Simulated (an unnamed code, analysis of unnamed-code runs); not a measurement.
# B (R-3m), nudged elastic band: H_i hop between interstitial places (q = 0), part 3 of 5

Wanted: path and barrier of a jump of H in B (R-3m) at charge 0. The case: H_i hop between interstitial places, in a cell of 96 host atoms with 1 H put in.

unnamed code; plane-wave PAW DFT, PBEsol; nudged elastic band between two relaxed defect structures; PAW set soft_1.

So far. Step 2 (Relaxation of the start point, charge 0): Among the atoms that came to bonding distance: B8–H97 1.29 Å (from 1.94). Step 3 (Relaxation of the end point, charge 0): Among the atoms that came to bonding distance: B10–H97 1.29 Å (from 1.94).

## (4) Nudged elastic band, charge 0

5 movable images are laid between the ends on a pair-potential path, which keeps atoms from colliding in the first guess. Each image feels the true force across the path and a spring force along it. The highest image is set to climb to the top of the path.

This step: plane-wave PAW DFT, PBEsol; nudged elastic band between two relaxed defect structures; PAW set soft_1.

Input file q0_M1.neb/input.yaml:

```yaml
crystal:
  lattice:
    - [4.87628785, 2.8153261, 8.33286617]
    - [-4.87628785, 2.8153261, 8.33286617]
    - [0.0, -5.63065221, 8.33286617]
  atoms:
    - { symbol: B, position: [0.0068852, 0.32805267, 0.00157269] }
    - { symbol: B, position: [0.0070504, 0.00734525, 0.32760186] }
    - { symbol: B, position: [0.32771746, 0.00723279, 0.00159401] }
    - { symbol: B, position: [0.17331217, 0.49418988, 0.49556455] }
    - { symbol: B, position: [0.49382964, 0.17366708, 0.49556613] }
    - { symbol: B, position: [0.49368379, 0.49406447, 0.17410963] }
    - { symbol: B, position: [0.11620077, 0.31641405, 0.09932948] }
    - { symbol: B, position: [0.11117886, 0.111415, 0.32819415] }
    - { symbol: B, position: [0.31599832, 0.11655151, 0.09943498] }
    - { symbol: B, position: [0.18444608, 0.38739664, 0.39243472] }
    - { symbol: B, position: [0.38703934, 0.18477671, 0.39244543] }
    - { symbol: B, position: [0.38934165, 0.38972702, 0.18403883] }
    - { symbol: B, position: [0.00318845, 0.32639389, 0.51124721] }
    - { symbol: B, position: [0.00442302, 0.0047879, 0.82977447] }
    - { symbol: B, position: [0.32605469, 0.00348849, 0.51127578] }
    - { symbol: B, position: [0.17386081, 0.4963316, 0.99101717] }
    - { symbol: B, position: [0.49595628, 0.17418287, 0.99106861] }
    - { symbol: B, position: [0.4945019, 0.49481643, 0.67346994] }
    - { symbol: B, position: [0.10846814, 0.31655561, 0.61367546] }
    - { symbol: B, position: [0.1101093, 0.11047267, 0.81555527] }
    - { symbol: B, position: [0.31619492, 0.10881009, 0.61369051] }
    - { symbol: B, position: [0.18416265, 0.3959487, 0.88165262] }
    - { symbol: B, position: [0.39557224, 0.18450037, 0.88171928] }
    - { symbol: B, position: [0.38932115, 0.38962808, 0.68484923] }
    - { symbol: B, position: [0.00495815, 0.82591332, 0.0086423] }
    - { symbol: B, position: [0.00718492, 0.50282993, 0.32745748] }
    - { symbol: B, position: [0.32650223, 0.50635142, 0.00470389] }
    - { symbol: B, position: [0.17220632, 0.9862745, 0.50845481] }
    - { symbol: B, position: [0.49488718, 0.67389861, 0.49400239] }
    - { symbol: B, position: [0.49079314, 0.99782793, 0.17308408] }
    - { symbol: B, position: [0.11048786, 0.81592568, 0.11190302] }
    - { symbol: B, position: [0.11198297, 0.60859208, 0.31577443] }
    - { symbol: B, position: [0.31486059, 0.61058613, 0.11080051] }
    - { symbol: B, position: [0.18595854, 0.89052677, 0.39288948] }
    - { symbol: B, position: [0.38988726, 0.68507317, 0.38955824] }
    - { symbol: B, position: [0.385161, 0.89451741, 0.18428453] }
    - { symbol: B, position: [0.00661644, 0.82743807, 0.50565786] }
    - { symbol: B, position: [0.00176673, 0.50994461, 0.82603274] }
    - { symbol: B, position: [0.32681978, 0.5061217, 0.50553105] }
    - { symbol: B, position: [0.173661, 0.99499874, 0.99360404] }
    - { symbol: B, position: [0.49362812, 0.6734436, 0.99551121] }
    - { symbol: B, position: [0.49714956, 0.99259143, 0.67341462] }
    - { symbol: B, position: [0.10963639, 0.81209064, 0.61562493] }
    - { symbol: B, position: [0.10705735, 0.61474927, 0.81482048] }
    - { symbol: B, position: [0.31598036, 0.60998967, 0.61095722] }
    - { symbol: B, position: [0.18382846, 0.88933067, 0.89095529] }
    - { symbol: B, position: [0.38929358, 0.68516947, 0.88980864] }
    - { symbol: B, position: [0.39218572, 0.88745212, 0.68616887] }
    - { symbol: B, position: [0.50598196, 0.32686558, 0.00472825] }
    - { symbol: B, position: [0.50248293, 0.00751084, 0.32747654] }
    - { symbol: B, position: [0.82553723, 0.00531843, 0.00865472] }
    - { symbol: B, position: [0.67355036, 0.49524384, 0.49398282] }
    - { symbol: B, position: [0.98597621, 0.17253957, 0.50841773] }
    - { symbol: B, position: [0.99752246, 0.49110991, 0.17307716] }
    - { symbol: B, position: [0.61020326, 0.31522482, 0.1108253] }
    - { symbol: B, position: [0.60824261, 0.11232599, 0.3157725] }
    - { symbol: B, position: [0.81557903, 0.11082292, 0.1119216] }
    - { symbol: B, position: [0.68469434, 0.39028692, 0.38953192] }
    - { symbol: B, position: [0.89027878, 0.18628851, 0.39280017] }
    - { symbol: B, position: [0.89417785, 0.38547779, 0.18429677] }
    - { symbol: B, position: [0.50577745, 0.32717414, 0.50551618] }
    - { symbol: B, position: [0.50958779, 0.00213197, 0.82604958] }
    - { symbol: B, position: [0.82708642, 0.00699805, 0.50562946] }
    - { symbol: B, position: [0.67307096, 0.49398498, 0.9955217] }
    - { symbol: B, position: [0.99465044, 0.17400369, 0.99361413] }
    - { symbol: B, position: [0.9922377, 0.49750305, 0.67338822] }
    - { symbol: B, position: [0.60967235, 0.31631549, 0.61092945] }
    - { symbol: B, position: [0.61436666, 0.10741973, 0.81486174] }
    - { symbol: B, position: [0.81174321, 0.1100382, 0.61555653] }
    - { symbol: B, position: [0.68480635, 0.38964171, 0.88983144] }
    - { symbol: B, position: [0.88896224, 0.18419092, 0.89096686] }
    - { symbol: B, position: [0.88711691, 0.39253398, 0.68614555] }
    - { symbol: B, position: [0.50401585, 0.82645097, 0.00776915] }
    - { symbol: B, position: [0.5058558, 0.50624237, 0.32619835] }
    - { symbol: B, position: [0.82609867, 0.50435954, 0.00776671] }
    - { symbol: B, position: [0.67454724, 0.99566823, 0.49261502] }
    - { symbol: B, position: [0.99531465, 0.67488976, 0.49261368] }
    - { symbol: B, position: [0.99539608, 0.99571594, 0.17429565] }
    - { symbol: B, position: [0.60710753, 0.81662405, 0.11351011] }
    - { symbol: B, position: [0.61119549, 0.61158137, 0.31424971] }
    - { symbol: B, position: [0.81629393, 0.60741737, 0.11352518] }
    - { symbol: B, position: [0.68382319, 0.89142181, 0.38809781] }
    - { symbol: B, position: [0.8910825, 0.68416894, 0.38808777] }
    - { symbol: B, position: [0.88952154, 0.88986178, 0.18691321] }
    - { symbol: B, position: [0.50665358, 0.82644819, 0.50556948] }
    - { symbol: B, position: [0.50608615, 0.50642419, 0.82626405] }
    - { symbol: B, position: [0.82612666, 0.50699381, 0.50554553] }
    - { symbol: B, position: [0.67304149, 0.99321222, 0.99689144] }
    - { symbol: B, position: [0.99285945, 0.67337834, 0.99688749] }
    - { symbol: B, position: [0.99023702, 0.99060844, 0.68105764] }
    - { symbol: B, position: [0.61310687, 0.81525783, 0.6089631] }
    - { symbol: B, position: [0.61028373, 0.61063041, 0.81658536] }
    - { symbol: B, position: [0.81491143, 0.61344671, 0.60895083] }
    - { symbol: B, position: [0.6850662, 0.8861299, 0.89274509] }
    - { symbol: B, position: [0.88576671, 0.68539433, 0.89277031] }
    - { symbol: B, position: [0.88779358, 0.88820103, 0.68636974] }
    - { symbol: H, position: [0.19293141, 0.1927631, 0.30056762] }
basis:
  ecutwfc: 420
  xc_grid: 2
hamiltonian:
  xc: pbesol
  pseudopotentials: { kind: paw, paw: { folder: soft_1 }, xc_functional: pbe }
kpoints:
  mp_grid: { grid: [1, 1, 1], shift: [0.25, 0.25, 0.25] }
magnetization:
  spin_polarized: true
  initial_magnetization: 1
  spin_locking: { lock_magnetization: hard }
scf:
  occupations: { method: fixed }
  max_iter: 120
output:
  forces: true
neb:
  images: 5
  f_tol: 0.04
  climbing: true
  initial_path: idpp
  max_iterations: 45
  order_check: false
  final_atoms:
    - { symbol: B, position: [0.00475114, 0.32682399, 0.00685765] }
    - { symbol: B, position: [0.00474468, 0.00629747, 0.32737116] }
[... 4 atom lines left out ...]
    - { symbol: B, position: [0.10786244, 0.31570072, 0.11366634] }
    - { symbol: B, position: [0.10786967, 0.11309796, 0.316237] }
    - { symbol: B, position: [0.31629102, 0.1107715, 0.11130468] }
    - { symbol: B, position: [0.17228699, 0.38896682, 0.38943414] }
    - { symbol: B, position: [0.40084094, 0.1841445, 0.38450503] }
    - { symbol: B, position: [0.40088159, 0.38400972, 0.18465994] }
    - { symbol: B, position: [-0.00804115, 0.32792901, 0.51467902] }
[... 2 atom lines left out ...]
    - { symbol: B, position: [0.17283792, 0.49297775, 0.99820944] }
[... 9 atom lines left out ...]
    - { symbol: B, position: [-0.00803412, 0.51417189, 0.32843413] }
[... 26 atom lines left out ...]
    - { symbol: B, position: [0.98907855, 0.17406724, 0.49751193] }
    - { symbol: B, position: [0.98907173, 0.49698496, 0.1746457] }
[... 42 atom lines left out ...]
    - { symbol: H, position: [0.19952828, 0.30750352, 0.30804935] }
```

Launch:

```sh
dft run input.yaml --threads 4 --pin off --max-ram 8478MiB --backend cpu --events-out ev --progress --plain --runs-dir out
```

Numbers of over 12 decimals in the logs are rounded to 6 here.

Output:

```text
[...]
Warning: neb: disabling space-group detection — the band's intermediate images generally break the endpoint symmetry, so the full k-mesh is solved, and no spatial operation symmetrises the density, except that a semilocal band can use its path's symmetry [...]
[...]
parallel-image band execution: 4 concurrent image workers
NEB image 0
Crystal: 97 atoms, lattice volume = 686.379 Å³
Basis set: ecut = 420 eV, 13449 PW (Γ), exchange–correlation on 144×144×144 points (8 copies of the dense FFT grid, shifted against one another)
Bands: 242, of which v1, the nominal top of the filled ones, is band 145 counted from 1 (144 counted from 0)
Symmetry: 1 space group operations
k-points: 1
[...]
Starting moments: Σ|m| = 1 μB on 97 of 97 sites
[...]
SCF iter   1: F=—  HF=-14702.674600 eV  |F-HF|=—  |Δ(HF+E_count)|=         —  Δρ=4.76e-2 (↑4.73e-2 ↓4.76e-2)  dr2=9.31e1  dr2_m=6.70e-2  M=1.000 μB ∫|m|=1.000 μB  β_m=0.30  ethr=3.10e-3  ⟨swp⟩=4.0  Hψ=1986  notcnv=0  defer=186
[...]
SCF iter  10: F=-14668.836648 eV  HF=-14668.836648 eV  |F-HF|=2.04e-8  |Δ(HF+E_count)|=   3.63e-8  Δρ=6.95e-7 (↑6.95e-7 ↓6.66e-7)  dr2=3.61e-8  dr2_m=7.77e-11  M=1.000 μB ∫|m|=1.088 μB  ethr=3.46e-11  ⟨swp⟩=4.0  Hψ=1178  notcnv=0
SCF 1 converged in 10 iterations: F = -14668.836648 eV  dr2 = 3.61e-8
[...]
NSCF: frozen V_eff on 1 k-points
NEB image 6
SCF iter   1: F=—  HF=-14702.667208 eV  |F-HF|=—  |Δ(HF+E_count)|=         —  Δρ=4.76e-2 (↑4.73e-2 ↓4.76e-2)  dr2=9.31e1  dr2_m=6.69e-2  M=1.000 μB ∫|m|=1.000 μB  β_m=0.30  ethr=3.10e-3  ⟨swp⟩=4.0  Hψ=1986  notcnv=0  defer=186
[...]
SCF iter  10: F=-14668.836667 eV  HF=-14668.836667 eV  |F-HF|=2.04e-8  |Δ(HF+E_count)|=   3.83e-8  Δρ=6.95e-7 (↑6.95e-7 ↓6.68e-7)  dr2=3.64e-8  dr2_m=7.74e-11  M=1.000 μB ∫|m|=1.088 μB  ethr=3.46e-11  ⟨swp⟩=4.0  Hψ=1178  notcnv=0
SCF 2 converged in 10 iterations: F = -14668.836667 eV  dr2 = 3.64e-8
[...]
NEB end point (image 0): max|allowed force component| = 8.259e-3 eV/Å (the criterion of neb.relax_end_points is 1.000e-2)
NEB end point (image 6): max|allowed force component| = 6.279e-3 eV/Å (the criterion of neb.relax_end_points is 1.000e-2)
NEB image 1
SCF iter   1: F=—  HF=-14702.621188 eV  |F-HF|=—  |Δ(HF+E_count)|=         —  Δρ=4.78e-2 (↑4.71e-2 ↓4.78e-2)  dr2=9.40e1  dr2_m=5.25e-2  M=1.000 μB ∫|m|=1.000 μB  β_m=0.30  ethr=3.10e-3  ⟨swp⟩=5.0  Hψ=1986  notcnv=0  defer=188
[...]
SCF iter  10: F=-14668.677012 eV  HF=-14668.677012 eV  |F-HF|=1.74e-8  |Δ(HF+E_count)|=   2.37e-8  Δρ=7.76e-7 (↑7.76e-7 ↓7.44e-7)  dr2=3.57e-8  dr2_m=1.48e-10  M=1.000 μB ∫|m|=1.099 μB  ethr=3.46e-11  ⟨swp⟩=3.0  Hψ=1352  notcnv=0
SCF 3 converged in 10 iterations: F = -14668.677012 eV  dr2 = 3.57e-8
NEB image 2
SCF iter   1: F=—  HF=-14702.529071 eV  |F-HF|=—  |Δ(HF+E_count)|=         —  Δρ=4.79e-2 (↑4.71e-2 ↓4.79e-2)  dr2=9.46e1  dr2_m=4.54e-2  M=1.000 μB ∫|m|=1.000 μB  β_m=0.30  ethr=3.10e-3  ⟨swp⟩=4.0  Hψ=1986  notcnv=0  defer=188
[...]
SCF iter  10: F=-14668.537170 eV  HF=-14668.537170 eV  |F-HF|=9.78e-9  |Δ(HF+E_count)|=   3.27e-8  Δρ=9.12e-7 (↑9.12e-7 ↓7.71e-7)  dr2=3.01e-8  dr2_m=4.04e-10  M=1.000 μB ∫|m|=1.099 μB  ethr=3.46e-11  ⟨swp⟩=3.0  Hψ=1329  notcnv=0
SCF 4 converged in 10 iterations: F = -14668.537170 eV  dr2 = 3.01e-8
NEB image 3
SCF iter   1: F=—  HF=-14702.499649 eV  |F-HF|=—  |Δ(HF+E_count)|=         —  Δρ=4.80e-2 (↑4.71e-2 ↓4.80e-2)  dr2=9.48e1  dr2_m=4.41e-2  M=1.000 μB ∫|m|=1.000 μB  β_m=0.30  ethr=3.10e-3  ⟨swp⟩=4.0  Hψ=1986  notcnv=0  defer=188
[...]
SCF iter  10: F=-14668.500908 eV  HF=-14668.500908 eV  |F-HF|=7.30e-9  |Δ(HF+E_count)|=   3.43e-8  Δρ=9.59e-7 (↑9.59e-7 ↓7.90e-7)  dr2=2.89e-8  dr2_m=4.72e-10  M=1.000 μB ∫|m|=1.095 μB  ethr=3.46e-11  ⟨swp⟩=3.0  Hψ=1344  notcnv=0
SCF 5 converged in 10 iterations: F = -14668.500908 eV  dr2 = 2.89e-8
NEB image 4
SCF iter   1: F=—  HF=-14702.538169 eV  |F-HF|=—  |Δ(HF+E_count)|=         —  Δρ=4.79e-2 (↑4.71e-2 ↓4.79e-2)  dr2=9.46e1  dr2_m=4.42e-2  M=1.000 μB ∫|m|=1.000 μB  β_m=0.30  ethr=3.10e-3  ⟨swp⟩=4.0  Hψ=1986  notcnv=0  defer=188
[...]
SCF iter  10: F=-14668.540158 eV  HF=-14668.540158 eV  |F-HF|=9.38e-9  |Δ(HF+E_count)|=   3.94e-8  Δρ=8.94e-7 (↑8.94e-7 ↓7.66e-7)  dr2=2.93e-8  dr2_m=3.77e-10  M=1.000 μB ∫|m|=1.098 μB  ethr=3.46e-11  ⟨swp⟩=3.0  Hψ=1329  notcnv=0
SCF 6 converged in 10 iterations: F = -14668.540158 eV  dr2 = 2.93e-8
NEB image 5
SCF iter   1: F=—  HF=-14702.629712 eV  |F-HF|=—  |Δ(HF+E_count)|=         —  Δρ=4.77e-2 (↑4.71e-2 ↓4.77e-2)  dr2=9.40e1  dr2_m=5.20e-2  M=1.000 μB ∫|m|=1.000 μB  β_m=0.30  ethr=3.10e-3  ⟨swp⟩=5.0  Hψ=1988  notcnv=0  defer=186
[...]
SCF iter  10: F=-14668.683363 eV  HF=-14668.683363 eV  |F-HF|=1.79e-8  |Δ(HF+E_count)|=   2.60e-8  Δρ=7.78e-7 (↑7.78e-7 ↓7.47e-7)  dr2=3.62e-8  dr2_m=1.48e-10  M=1.000 μB ∫|m|=1.098 μB  ethr=3.46e-11  ⟨swp⟩=3.0  Hψ=1352  notcnv=0
SCF 7 converged in 10 iterations: F = -14668.683363 eV  dr2 = 3.62e-8
[...]
SCF 28 converged in 8 iterations: F = -14668.836648 eV  dr2 = 4.57e-9
NEB image 3, for a test of the images' electronic states
[...]
SCF iter   9: F=-14668.580762 eV  HF=-14668.580762 eV  |F-HF|=1.60e-10  |Δ(HF+E_count)|=  9.66e-10  Δρ=9.66e-8 (↑9.66e-8 ↓8.77e-8)  dr2=4.70e-10  dr2_m=1.16e-11  M=1.000 μB ∫|m|=1.095 μB  ethr=1.96e-12  ⟨swp⟩=1.0  Hψ=1037  notcnv=0
SCF 29 converged in 9 iterations: F = -14668.580762 eV  dr2 = 4.70e-10
NEB image 3, for a test of the images' electronic states
[...]
SCF iter   9: F=-14668.580762 eV  HF=-14668.580762 eV  |F-HF|=1.60e-10  |Δ(HF+E_count)|=  9.75e-10  Δρ=9.63e-8 (↑9.63e-8 ↓8.75e-8)  dr2=4.71e-10  dr2_m=1.17e-11  M=1.000 μB ∫|m|=1.095 μB  ethr=1.91e-12  ⟨swp⟩=1.0  Hψ=1045  notcnv=0
SCF 30 converged in 9 iterations: F = -14668.580762 eV  dr2 = 4.71e-10
NEB image 6, for a test of the images' electronic states
[...]
SCF iter   8: F=-14668.836667 eV  HF=-14668.836667 eV  |F-HF|=2.09e-9  |Δ(HF+E_count)|=   6.84e-9  Δρ=2.70e-7 (↑2.70e-7 ↓2.51e-7)  dr2=4.57e-9  dr2_m=5.56e-11  M=1.000 μB ∫|m|=1.088 μB  ethr=1.25e-11  ⟨swp⟩=1.0  Hψ=1045  notcnv=0
SCF 31 converged in 8 iterations: F = -14668.836667 eV  dr2 = 4.57e-9
electronic states of the nudged elastic band's images, tested at iteration 5, where its forces meet neb.f_tol (images are counted from 0 at the initial end point): SCFs from a neighbouring image's density for 0, 3, 6. [...]
SCF converged after 7 iterations
[...]
Magnetization: 1.0000 μB (145.0000 up, 144.0000 down)
Absolute magnetization: 1.0972 μB (∫|ρ↑−ρ↓|, with the PAW one-centre terms)
[...]
Per-site moments (μB) at R_I (Å): [(0.00482062, 0.687477), (0.011218, 0.688608), (0.00303646, 0.687102), [... 94 left out ...]
Free energy (F): -14668.580762 eV
[...]
Internal energy: -14668.580762 eV  (E = F + TS)
E sigma→0 (E₀):  -14668.580762 eV
Fermi energy:    9.321529 (↑ 9.321529, ↓ 9.169834) eV
[...]
--- Forces (eV/Å), atoms counted from 1 ---
  atom   1  B     -0.00383383    -0.00192443     0.00422823
  atom   2  B     -0.00054552     0.00121360    -0.00449922
  [... 4 atoms left out ...]
  atom   7  B     -0.00238953     0.01340885    -0.00382694
  atom   8  B      0.00222572    -0.01623644     0.00296693
  [... 1 atom left out ...]
  atom  10  B     -0.01626154    -0.00520980    -0.00413170
  atom  11  B      0.01311677     0.00528341     0.00277328
  atom  12  B      0.00574263    -0.00534936     0.00241313
  atom  13  B      0.00537607    -0.00364787    -0.00043539
  [... 12 atoms left out ...]
  atom  26  B     -0.00302059    -0.00404420     0.00548471
  [... 26 atoms left out ...]
  atom  53  B     -0.00716718     0.00315699    -0.00003276
  atom  54  B      0.00117940    -0.00003006    -0.00707622
  [... 42 atoms left out ...]
  atom  97  H     -0.00081934    -0.00128190    -0.00021922
  max |Σ_I F_I| component: 4.40e-6 eV/Å
--- Band table (eV) ---
[...]
this run last wrote the band of iteration 5 to <dir>
--- NEB band (7 images, 5 band iterations, 219 SCF iterations, 34 more in tests of the images' electronic states and relaxations of end points) ---
  forward barrier  = 0.255885 eV
  backward barrier = 0.255905 eV
  climbing image's point = of an order that was not read
  energies are F+E_penalty+E_count in eV, relative to image 0
  image     s (Å)  Δ vs image 0  max|band force component| (eV/Å)     M (μB)  M_abs (μB)
      0    0.0000      0.000000                                 —    +1.0000      1.0904
      1    0.2547      0.029301                          1.139e-2    +1.0000      1.0953
      2    0.5093      0.182292                          3.168e-2    +1.0000      1.0995
  *   3    0.7638      0.255885                          1.627e-2    +1.0000      1.0972
      4    1.0172      0.182860                          3.320e-2    +1.0000      1.0996
      5    1.2707      0.030147                          2.245e-2    +1.0000      1.0954
      6    1.5243     -0.000020                                 —    +1.0000      1.0904
  climbing-image geometry (image 3):
  cell:  # Å, volume = 686.3785 Å³
    - [4.87628785, 2.8153261, 8.33286617]
    - [-4.87628785, 2.8153261, 8.33286617]
    - [0.0, -5.63065221, 8.33286617]
  atoms:
    - { symbol: B, position: [0.005265, 0.327173, 0.005750] }
    - { symbol: B, position: [0.005654, 0.006251, 0.327450] }
    - { symbol: B, position: [0.326816, 0.005520, 0.005553] }
    - { symbol: B, position: [0.173053, 0.494235, 0.494862] }
    - { symbol: B, position: [0.494749, 0.173329, 0.495246] }
    - { symbol: B, position: [0.494939, 0.494958, 0.173691] }
    - { symbol: B, position: [0.110375, 0.315813, 0.110695] }
    - { symbol: B, position: [0.111725, 0.113134, 0.316509] }
    - { symbol: B, position: [0.315932, 0.110180, 0.109435] }
    - { symbol: B, position: [0.183999, 0.387341, 0.388806] }
    - { symbol: B, position: [0.389795, 0.184691, 0.390148] }
    - { symbol: B, position: [0.391057, 0.390299, 0.184572] }
    - { symbol: B, position: [0.002033, 0.327111, 0.509136] }
    - { symbol: B, position: [0.005432, 0.005830, 0.827566] }
    - { symbol: B, position: [0.326477, 0.004981, 0.507751] }
    - { symbol: B, position: [0.173058, 0.494983, 0.995097] }
    - { symbol: B, position: [0.494307, 0.173659, 0.994814] }
    - { symbol: B, position: [0.493777, 0.494562, 0.674339] }
    - { symbol: B, position: [0.109960, 0.315163, 0.610722] }
    - { symbol: B, position: [0.110316, 0.110733, 0.815922] }
    - { symbol: B, position: [0.315328, 0.110862, 0.611193] }
    - { symbol: B, position: [0.184421, 0.389810, 0.890063] }
    - { symbol: B, position: [0.389764, 0.184789, 0.889325] }
    - { symbol: B, position: [0.389145, 0.389769, 0.685142] }
[...]
- { symbol: B, position: [0.993835, 0.674052, 0.994926] }
    - { symbol: B, position: [0.993393, 0.993841, 0.675640] }
    - { symbol: B, position: [0.610780, 0.815339, 0.611426] }
    - { symbol: B, position: [0.610097, 0.611180, 0.816084] }
    - { symbol: B, position: [0.814748, 0.611712, 0.611246] }
    - { symbol: B, position: [0.684427, 0.889309, 0.890395] }
    - { symbol: B, position: [0.889077, 0.685160, 0.889724] }
    - { symbol: B, position: [0.889255, 0.888785, 0.685751] }
    - { symbol: H, position: [0.193696, 0.250275, 0.306791] }
```

It took 11 min on 4 threads of Arm Neoverse V2, shared host; peak memory 4.8 GiB; 33 min of CPU time.

The path, image by image:

| image | path (Å) | energy (eV) | H97: x, y, z (Å) |
| --- | --- | --- | --- |
| 0 | 0.000 | 0.0000 | 0.001, -0.607, 5.719 |
| 1 | 0.255 | 0.0293 | -0.162, -0.633, 5.831 |
| 2 | 0.509 | 0.1823 | -0.230, -0.554, 6.035 |
| 3 | 0.764 | 0.2559 | -0.276, -0.478, 6.256 |
| 4 | 1.017 | 0.1829 | -0.365, -0.477, 6.476 |
| 5 | 1.271 | 0.0301 | -0.464, -0.461, 6.680 |
| 6 | 1.524 | 0.0000 | -0.527, -0.307, 6.792 |

Read from the output:

| Item | Value |
| --- | --- |
| free energy | -14668.5808 eV |
| total moment | 1 μB |
| integral of the absolute spin density | 1.097 μB |
| spin contamination | 0.004742 |
| barrier forward | 0.2559 eV |
| barrier backward | 0.2559 eV |
| end less start | -1.97e-5 eV |
| hop length | 1.233 Å |

Track of the atom that was set to move:

| image | x (Å) | y (Å) | z (Å) | nearest neighbour | distance (Å) |
| --- | --- | --- | --- | --- | --- |
| 0 | 0.001 | -0.607 | 5.719 | B | 1.285 |
| 1 | -0.162 | -0.633 | 5.831 | B | 1.348 |
| 2 | -0.23 | -0.554 | 6.035 | B | 1.591 |
| 3 | -0.276 | -0.478 | 6.256 | B | 1.889 |
| 4 | -0.365 | -0.477 | 6.476 | B | 1.591 |
| 5 | -0.464 | -0.461 | 6.68 | B | 1.35 |
| 6 | -0.527 | -0.307 | 6.792 | B | 1.285 |

The band met its tolerance of 0.04 eV/Å after 5 iterations, with image 3 on top (the start counts as 0). H97, which moves farthest between the ends, has 1 B at 1.29 Å nearest at the start and 4 B at 1.89 to 2.09 Å at the top.

[end of part 3 of 5]

[Logs are printed without paths, hosts, clocks, repeated set-up lines and the standing remarks that a program may print on its own settings, such as how far it seeks lower states.]

[Hosts, paths, dates, database ids (printed as entryN), source tags and the programs' standing remarks are cut or masked in the printed files.]
